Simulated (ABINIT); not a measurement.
## AlAs (F-43m): G0W0 with and without spin-orbit coupling

Is the spin-orbit change of the gap of AlAs (F-43m) the same in DFT and in GW?

Calculated with ABINIT 10.8.3; PBE and many-body steps on it, plane waves.

**What was measured.**

- Gap 3.018 eV: lowest direct gap at Gamma; earlier measurement quoted from literature, technique not stated; 300 K; bulk crystal (pure AlAs, literature value used as model input) (quoted in “Simultaneous Measurement of Mid-Infrared Refractive Indices in Thin-Film Heterostructures: Methodology and Results for GaAs/AlGaAs”, 2023, arxiv:2301.08293).

### Step 1. Set-up

Symmetry: F-43m, No. 216, cubic system. The conventional cell has a = 5.661 Å, b = 5.661 Å, c = 5.661 Å, α = 90.00°, β = 90.00°, γ = 90.00°. Nearest to Al lie 4 As at 2.45 Å. Nearest to As lie 4 Al at 2.45 Å. Farther neighbours are not listed.

Structure file:

```cif
data_structure
_symmetry_space_group_name_H-M 'F-43m'
_symmetry_Int_Tables_number 216
_cell_length_a 5.6608
_cell_length_b 5.6608
_cell_length_c 5.6608
_cell_angle_alpha 90.000
_cell_angle_beta 90.000
_cell_angle_gamma 90.000
_cell_volume 181.40
loop_
_atom_site_label
_atom_site_type_symbol
_atom_site_symmetry_multiplicity
_atom_site_Wyckoff_symbol
_atom_site_fract_x
_atom_site_fract_y
_atom_site_fract_z
_atom_site_occupancy
Al1 Al 4 a 0.00000 0.00000 0.00000 1
As1 As 4 d 0.25000 0.25000 0.75000 1
```

The cell and positions come from the Crystallography Open Database and are kept as given unless a step says otherwise.

### Step 2. Empty states on the mesh, 4×4×4 mesh, 110 bands

This step: ABINIT 10.8.3; DFT, PBE, plane waves, norm-conserving pseudopotentials.

The sums over transitions need many empty states on a uniform mesh; this step solves for them.

run.abi

```
acell 3*1.0 Angstrom
rprim 
  -0.000000000000 2.830400000000 2.830400000000
  2.830400000000 0.000000000000 2.830400000000
  2.830400000000 2.830400000000 0.000000000000
ntypat 2
znucl 13 33
natom 2
typat 1 2
xred 
  0.000000000000 0.000000000000 0.000000000000
  0.250000000000 0.250000000000 0.250000000000
pp_dirpath "pseudos"
pseudos "Al.upf, As.upf"
ecut 44
ngkpt 4 4 4
nshiftk 1
shiftk 0 0 0
kptopt 1
chksymbreak 0
iscf -2
irdden 1
istwfk *1
nband 110
nbdbuf 10
tolwfr 1e-09
nstep 60
prtvol 0
indata_prefix "in"
outdata_prefix "out"
tmpdata_prefix "tmp"
```

On the command line:

```sh
OMP_NUM_THREADS=1 mpirun -n 8 abinit run.abi > log
```

Numbers of over 12 decimals in the logs are rounded to 6 here.

The program printed:

```text
.Version 10.8.3 of ABINIT. v10.8.2 released Aug 2026.

 Symmetries : space group F-4 3 m (#216); Bravais cF (face-center cubic)
[... echo of the input left out ...]
== DATASET  1 ==================================================================
-   mpi_nproc: 8, omp_nthreads: 1 (-1 if OMP is not activated)

--- !DatasetInfo
iteration_state: {dtset: 1, }
dimensions: {natom: 2, nkpt: 8, mband: 110, nsppol: 1, nspinor: 1, nspden: 1, mpw: 4314, }
cutoff_energies: {ecut:  44.0, pawecutdg:  -1.0, }
[...]
3.01224    3.01224    3.06841    3.06841    3.06842    3.07459    3.12846    3.12846
   3.12846    3.15162    3.15162    3.15162    3.15481    3.15481    3.23591    3.23591
   3.23591    3.28029    3.28031    3.28036    3.32846    3.32964
 prteigrs : prtvol=0 or 1, do not print more k-points.

== END DATASET(S) ==============================================================
================================================================================

 -outvars: echo values of variables after computation  --------
            nband         110
             nkpt           8
          spgroup         216
 [... the other variables as echoed above ...]

 Calculation completed.
```

Run time: 28 s. Hardware: 8 MPI ranks of Intel Xeon Platinum 8259CL at 2.50GHz (Skylake/Cascade Lake), shared host; peak memory 0.67 GiB.

This step gave:

```
gap                                                           : 1.436 eV
k of the valence top                                          : 0, 0, 0
k of the conduction bottom                                    : 0.5, 0.5, 0
least direct gap                                              : 2.044 eV
k points computed                                             : 8
lowest point of the top converged band, above the valence top : 77.4382 eV
```

On this mesh the gap is 1.436 eV.

The density comes from a self-consistent run that is not shown.

### Step 3. Screening, 4×4×4 mesh, 100 bands, screening to 149.7 eV

The RPA dielectric matrix is built and inverted for each q.

This step: RPA screening on PBE, plane waves, norm-conserving pseudopotentials.

run.abi, as its differences from that of step 2:

```diff
@@ -20,10 +20,11 @@
 chksymbreak 0
-iscf -2
-irdden 1
 istwfk *1
-nband 110
-nbdbuf 10
-tolwfr 1e-09
-nstep 60
-prtvol 0
+occopt 1
+irdwfk 1
+optdriver 3
+nband 100
+ecuteps 5.5
+inclvkb 0
+awtr 1
+symchi 1
 indata_prefix "in"
```

The program printed:

```text
.Version 10.8.3 of ABINIT. v10.8.2 released Aug 2026.

 Symmetries : space group F-4 3 m (#216); Bravais cF (face-center cubic)
[... echo of the input left out ...]
== DATASET  1 ==================================================================
-   mpi_nproc: 8, omp_nthreads: 1 (-1 if OMP is not activated)

--- !DatasetInfo
iteration_state: {dtset: 1, }
dimensions: {natom: 2, nkpt: 8, mband: 100, nsppol: 1, nspinor: 1, nspden: 1, mpw: 4314, }
cutoff_energies: {ecut:  44.0, pawecutdg:  -1.0, }
electrons: {nelect:   2.60000000E+01, charge:   0.00000000E+00, occopt:   1.00000000E+00, tsmear:   1.00000000E-02, }

 SCREENING: Calculation of the susceptibility and dielectric matrices

 Based on a program developped by R.W. Godby, V. Olevano, G. Onida, and L. Reining.
 Incorporated in ABINIT by V. Olevano, G.-M. Rignanese, and M. Torrent.
.Using double precision arithmetic ; gwpc =  8

[... cell and pseudopotentials left out ...]
--------------------------------------------------------------------------------

 ==== K-mesh for the wavefunctions ====
 Number of points in the irreducible wedge :     8
[... list of points left out ...]
 Together with 24 symmetry operations and time-reversal symmetry
 yields    64 points in the full Brillouin Zone.

 ==== Q-mesh for the screening function ====
 Number of points in the irreducible wedge :     8
[... list of points left out ...]
 Together with 24 symmetry operations and time-reversal symmetry
 yields    64 points in the full Brillouin Zone.

 setmesh: FFT mesh size selected  =    30x   30x   30
          total number of points  =        27000

 vcoul_init : cutoff-mode = AUXILIARY_FUNCTION
 q-points for optical limit:   1
     1)      0.000010    0.000020    0.000030

- screening: taking advantage of time-reversal symmetry
- Maximum band index for partially occupied states nbvw = 13
- Remaining bands to be divided among processors   nbcw = 87
- Number of bands treated by each node ~10

 Number of electrons calculated from density =   26.0000; Expected =   26.0000
 average of density, n =  0.084958
 r_s =    1.4111
 omega_plasma =   28.1162 [eV]

 calculating chi0 at frequencies [eV] :
  1    0.000000E+00    0.000000E+00
  2    0.000000E+00    2.811624E+01

--------------------------------------------------------------------------------
  q-point number  1        q = ( 0.000000, 0.000000, 0.000000) [r.l.u.]
--------------------------------------------------------------------------------
[... chi0 elements left out ...]
 For q-point:  0.000010 0.000020 0.000030
  dielectric constant =  16.5565
  dielectric constant without local fields =  18.6227

  Average fulfillment of the sum rule on Im[epsilon] for q-point    1 :     40.46  [%]
[... wings left out ...]
  q-point number  2        q = ( 0.250000, 0.000000, 0.000000) [r.l.u.]
--------------------------------------------------------------------------------
[... chi0 elements left out ...]
  Average fulfillment of the sum rule on Im[epsilon] for q-point    2 :     45.28  [%]

 [... 6 further q-points ...]
```

It took 23 s on 8 MPI ranks; peak memory 1.4 GiB; 3 min of CPU time.

Numbers from this step:

| Item | Value |
| --- | --- |
| ε∞ with local fields, on this mesh, along the program's q direction | 16.56 |
| the same without local fields | 18.62 |
| plasma frequency | 28.12 eV |
| plane waves in the screening matrix | 169 |

Local fields lower ε∞ by 11 %. On a Γ-centred mesh this coarse the value itself is usually too large, while a short band sum pulls it down.

### Step 4. Scalar-relativistic

The self-energy is evaluated for the states that the input lists, and the levels follow from it, in one-shot runs by the linearised quasiparticle equation.

This step: G0W0 on PBE, plane waves, norm-conserving pseudopotentials.

run.abi, as its differences from that of step 3:

```diff
@@ -23,8 +23,17 @@
 irdwfk 1
-optdriver 3
+optdriver 4
 nband 100
+gwcalctyp 0
+ecutsigx 44
+symsigma 1
+nkptgw 2
+kptgw 
+  0.0000000000 0.0000000000 0.0000000000
+  0.5000000000 0.5000000000 0.0000000000
+bdgw 
+  11 17
+  12 15
 ecuteps 5.5
-inclvkb 0
-awtr 1
-symchi 1
+irdscr 1
+ppmodel 1
 indata_prefix "in"
```

The program printed:

```text
.Version 10.8.3 of ABINIT. v10.8.2 released Aug 2026.

 Symmetries : space group F-4 3 m (#216); Bravais cF (face-center cubic)
[... echo of the input left out ...]
== DATASET  1 ==================================================================
-   mpi_nproc: 8, omp_nthreads: 1 (-1 if OMP is not activated)

--- !DatasetInfo
iteration_state: {dtset: 1, }
dimensions: {natom: 2, nkpt: 8, mband: 100, nsppol: 1, nspinor: 1, nspden: 1, mpw: 4314, }
cutoff_energies: {ecut:  44.0, pawecutdg:  -1.0, }
electrons: {nelect:   2.60000000E+01, charge:   0.00000000E+00, occopt:   1.00000000E+00, tsmear:   1.00000000E-02, }

 SIGMA: Calculation of the GW corrections

 Based on a program developped by R.W. Godby, V. Olevano, G. Onida, and L. Reining.
 Incorporated in ABINIT by V. Olevano, G.-M. Rignanese, and M. Torrent.
.Using double precision arithmetic ; gwpc =  8

[... cell and pseudopotentials left out ...]
--------------------------------------------------------------------------------

 ==== K-mesh for the wavefunctions ====
 Number of points in the irreducible wedge :     8
[... list of points left out ...]
 Together with 24 symmetry operations and time-reversal symmetry
 yields    64 points in the full Brillouin Zone.

 ==== Q-mesh for screening function ====
 Number of points in the irreducible wedge :     8
[... list of points left out ...]
 Together with 24 symmetry operations and time-reversal symmetry
 yields    64 points in the full Brillouin Zone.

 vcoul_init : cutoff-mode = AUXILIARY_FUNCTION
 q-points for optical limit:   1
     1)      0.000010    0.000020    0.000030
 setmesh: FFT mesh size selected  =    45x   45x   45
          total number of points  =        91125

 Number of electrons calculated from density =   26.0000; Expected =   26.0000
 average of density, n =  0.084958
 r_s =    1.4111
 omega_plasma =   28.1162 [eV]

 === KS Band Gaps ===
  >>>> For spin  1
   Minimum direct gap =   2.0442 [eV], located at k-point      :   0.0000  0.0000  0.0000
   Fundamental gap    =   1.4358 [eV], Top of valence bands at :   0.0000  0.0000  0.0000
                                       Bottom of conduction at :   0.5000  0.5000  0.0000
 SIGMA fundamental parameters:
 PLASMON POLE MODEL  1
 number of plane-waves for SigmaX                 4279
 number of plane-waves for SigmaC and W            169
 number of plane-waves for wavefunctions          4279
 number of bands                                   100
 number of independent spin polarizations            1
 number of spinorial components                      1
 number of k-points in IBZ                           8
 number of q-points in IBZ                           8
 number of symmetry operations                      24
 number of k-points in BZ                           64
 number of q-points in BZ                           64
 number of frequencies for dSigma/dE                 9
 frequency step for dSigma/dE [eV]                0.25
 number of omega for Sigma on real axis              0
 max omega for Sigma on real axis  [eV]           0.00
 zcut for avoiding poles [eV]                     0.10

 EPSILON^-1 parameters (SCR file):
 dimension of the eps^-1 matrix on file            169
 dimension of the eps^-1 matrix used               169
 number of plane-waves for wavefunctions          4279
 number of bands                                   100
 number of q-points in IBZ                           8
 number of frequencies                               2
 number of real frequencies                          1
 number of imag frequencies                          1

 matrix elements of self-energy operator (all in [eV])

 Perturbative Calculation

--- !SelfEnergy_ee
iteration_state: {dtset: 1, }
kpoint     : [   0.000,    0.000,    0.000, ]
spin       : 1
KS_gap     :    2.044
QP_gap     :    2.753
Delta_QP_KS:    0.709
data: !SigmaeeData |
     Band     E0 <VxcDFT>   SigX SigC(E0)      Z dSigC/dE  Sig(E)    E-E0       E
       11   4.434 -13.057 -14.997   1.321   0.789  -0.267 -13.545  -0.488   3.945
       12   4.434 -13.057 -14.997   1.321   0.789  -0.267 -13.545  -0.488   3.945
       13   4.434 -13.057 -14.997   1.321   0.789  -0.267 -13.545  -0.488   3.945
       14   6.478 -11.857  -7.665  -3.916   0.798  -0.253 -11.636   0.221   6.699
       15   8.727  -9.563  -5.073  -4.341   0.791  -0.265  -9.445   0.118   8.845
       16   8.727  -9.563  -5.073  -4.341   0.791  -0.265  -9.445   0.118   8.845
       17   8.727  -9.563  -5.073  -4.341   0.791  -0.265  -9.445   0.118   8.845

--- !SelfEnergy_ee
iteration_state: {dtset: 1, }
kpoint     : [   0.500,    0.500,    0.000, ]
spin       : 1
KS_gap     :    3.609
QP_gap     :    4.253
Delta_QP_KS:    0.644
data: !SigmaeeData |
     Band     E0 <VxcDFT>   SigX SigC(E0)      Z dSigC/dE  Sig(E)    E-E0       E
       12   2.260 -11.610 -14.419   1.904   0.776  -0.288 -12.312  -0.702   1.559
       13   2.260 -11.610 -14.419   1.904   0.776  -0.288 -12.312  -0.702   1.559
       14   5.870  -8.423  -4.736  -3.759   0.806  -0.240  -8.481  -0.058   5.811
       15   6.735  -9.140  -5.244  -3.799   0.804  -0.244  -9.062   0.078   6.813

== END DATASET(S) ==============================================================
================================================================================

 -outvars: echo values of variables after computation  --------
           etotal      0.0000000000E+00
            nband         100
             nkpt           8
          spgroup         216
 [... the other variables as echoed above ...]

 Calculation completed.
```

Wall time 9.4 s (8 MPI ranks); peak memory 1.2 GiB.

Numbers from this step:

* G0W0 gap on the points computed: 1.866 eV
* starting gap on the mesh: 1.436 eV
* k of the valence top: 0, 0, 0
* k of the conduction bottom: 0.5, 0.5, 0
* Z at the valence top: 0.789
* Z at the conduction bottom: 0.806
* least direct G0W0 gap on the computed points: 2.754 eV

The gap on the mesh goes from 1.44 eV to 1.87 eV, a correction of +0.43 eV.

### Step 5. Empty states on the mesh, 4×4×4 mesh, 220 bands

This step: DFT, PBE with spin-orbit coupling, plane waves, norm-conserving pseudopotentials.

run.abi, as its differences from that of step 4:

```diff
@@ -15,2 +15,3 @@
 ecut 44
+nspinor 2
 ngkpt 4 4 4
@@ -20,20 +21,10 @@
 chksymbreak 0
+iscf -2
+irdden 1
 istwfk *1
-occopt 1
-irdwfk 1
-optdriver 4
-nband 100
-gwcalctyp 0
-ecutsigx 44
-symsigma 1
-nkptgw 2
-kptgw 
-  0.0000000000 0.0000000000 0.0000000000
-  0.5000000000 0.5000000000 0.0000000000
-bdgw 
-  11 17
-  12 15
-ecuteps 5.5
-irdscr 1
-ppmodel 1
+nband 220
+nbdbuf 20
+tolwfr 1e-09
+nstep 60
+prtvol 0
 indata_prefix "in"
```

The program printed:

```text
.Version 10.8.3 of ABINIT. v10.8.2 released Aug 2026.

 Symmetries : space group F-4 3 m (#216); Bravais cF (face-center cubic)
[... echo of the input left out ...]
== DATASET  1 ==================================================================
-   mpi_nproc: 8, omp_nthreads: 1 (-1 if OMP is not activated)

--- !DatasetInfo
iteration_state: {dtset: 1, }
dimensions: {natom: 2, nkpt: 8, mband: 220, nsppol: 1, nspinor: 2, nspden: 1, mpw: 4314, }
cutoff_energies: {ecut:  44.0, pawecutdg:  -1.0, }
[...]
3.15486    3.15486    3.15486    3.15486    3.23591    3.23591    3.23591    3.23591
   3.23591    3.23591    3.28029    3.28029    3.28029    3.28030    3.28031    3.28049
   3.32807    3.32828    3.33016    3.33096
 prteigrs : prtvol=0 or 1, do not print more k-points.

== END DATASET(S) ==============================================================
================================================================================

 -outvars: echo values of variables after computation  --------
            nband         220
             nkpt           8
          spgroup         216
 [... the other variables as echoed above ...]

 Calculation completed.
```

Wall time 3.2 min (8 MPI ranks); peak memory 1 GiB.

Numbers from this step:

| Quantity | Value |
| --- | --- |
| gap | 1.337 eV |
| k of the valence top | 0, 0, 0 |
| k of the conduction bottom | 0.5, 0.5, 0 |
| least direct gap | 1.949 eV |
| k points computed | 8 |
| lowest point of the top converged band, above the valence top | 77.3397 eV |

On this mesh the gap is 1.337 eV.

The density comes from a self-consistent run that is not shown, made with spin-orbit coupling and fully relativistic files.

### Step 6. Screening, 4×4×4 mesh, 200 bands, screening to 149.7 eV

This step: RPA screening on PBE with spin-orbit coupling, plane waves, norm-conserving pseudopotentials.

run.abi, as its differences from that of step 5:

```diff
@@ -21,10 +21,11 @@
 chksymbreak 0
-iscf -2
-irdden 1
 istwfk *1
-nband 220
-nbdbuf 20
-tolwfr 1e-09
-nstep 60
-prtvol 0
+occopt 1
+irdwfk 1
+optdriver 3
+nband 200
+ecuteps 5.5
+inclvkb 0
+awtr 1
+symchi 1
 indata_prefix "in"
```

The program printed:

```text
.Version 10.8.3 of ABINIT. v10.8.2 released Aug 2026.

 Symmetries : space group F-4 3 m (#216); Bravais cF (face-center cubic)
[... echo of the input left out ...]
== DATASET  1 ==================================================================
-   mpi_nproc: 8, omp_nthreads: 1 (-1 if OMP is not activated)

--- !DatasetInfo
iteration_state: {dtset: 1, }
dimensions: {natom: 2, nkpt: 8, mband: 200, nsppol: 1, nspinor: 2, nspden: 1, mpw: 4314, }
cutoff_energies: {ecut:  44.0, pawecutdg:  -1.0, }
electrons: {nelect:   2.60000000E+01, charge:   0.00000000E+00, occopt:   1.00000000E+00, tsmear:   1.00000000E-02, }

 SCREENING: Calculation of the susceptibility and dielectric matrices

 Based on a program developped by R.W. Godby, V. Olevano, G. Onida, and L. Reining.
 Incorporated in ABINIT by V. Olevano, G.-M. Rignanese, and M. Torrent.
.Using double precision arithmetic ; gwpc =  8

[... cell and pseudopotentials left out ...]
--------------------------------------------------------------------------------

 ==== K-mesh for the wavefunctions ====
 Number of points in the irreducible wedge :     8
[... list of points left out ...]
 Together with 24 symmetry operations and time-reversal symmetry
 yields    64 points in the full Brillouin Zone.

 ==== Q-mesh for the screening function ====
 Number of points in the irreducible wedge :     8
[... list of points left out ...]
 Together with 24 symmetry operations and time-reversal symmetry
 yields    64 points in the full Brillouin Zone.

 setmesh: FFT mesh size selected  =    30x   30x   30
          total number of points  =        27000

 vcoul_init : cutoff-mode = AUXILIARY_FUNCTION
 q-points for optical limit:   1
     1)      0.000010    0.000020    0.000030

- screening: taking advantage of time-reversal symmetry
- Maximum band index for partially occupied states nbvw = 26
- Remaining bands to be divided among processors   nbcw = 174
- Number of bands treated by each node ~21

 Number of electrons calculated from density =   26.0000; Expected =   26.0000
 average of density, n =  0.084958
 r_s =    1.4111
 omega_plasma =   28.1162 [eV]

 calculating chi0 at frequencies [eV] :
  1    0.000000E+00    0.000000E+00
  2    0.000000E+00    2.811624E+01

--------------------------------------------------------------------------------
  q-point number  1        q = ( 0.000000, 0.000000, 0.000000) [r.l.u.]
--------------------------------------------------------------------------------
[... chi0 elements left out ...]
 For q-point:  0.000010 0.000020 0.000030
  dielectric constant =  16.6252
  dielectric constant without local fields =  18.6929

  Average fulfillment of the sum rule on Im[epsilon] for q-point    1 :     40.47  [%]
[... wings left out ...]
  q-point number  2        q = ( 0.250000, 0.000000, 0.000000) [r.l.u.]
--------------------------------------------------------------------------------
[... chi0 elements left out ...]
  Average fulfillment of the sum rule on Im[epsilon] for q-point    2 :     45.36  [%]

 [... 6 further q-points ...]
```

It took 3.9 min on 8 MPI ranks; peak memory 3.6 GiB; 31 min of CPU time.

This step gave:

* ε∞ with local fields, on this mesh, along the program's q direction: 16.63
* the same without local fields: 18.69
* plasma frequency: 28.12 eV
* plane waves in the screening matrix: 169

(Part 1 of 2 ends here.)

[Paths, hosts, dates, memory and timing lines, banners, echoed tables and standing remarks are left out of the program output.]

[Logs are printed without paths, hosts, clocks, repeated set-up lines and the standing remarks that a program may print on its own settings, such as how far it seeks lower states.]

[Runs of the session that timed out or met a known fault of the program may be left out.]

[Hosts, paths, dates, database ids (printed as entryN), source tags and the programs' standing remarks are cut or masked in the printed files.]

[G0W0 gaps are taken among the corrected bands and points alone; a level outside them can change the order at an edge.]

[Where the unnamed code stands beside ABINIT at settings called matched, ABINIT's density can come from a denser mesh and the files from another edition; pairs whose starting gaps differed by over 0.03 eV were left out, so agreement reads better than it is.]
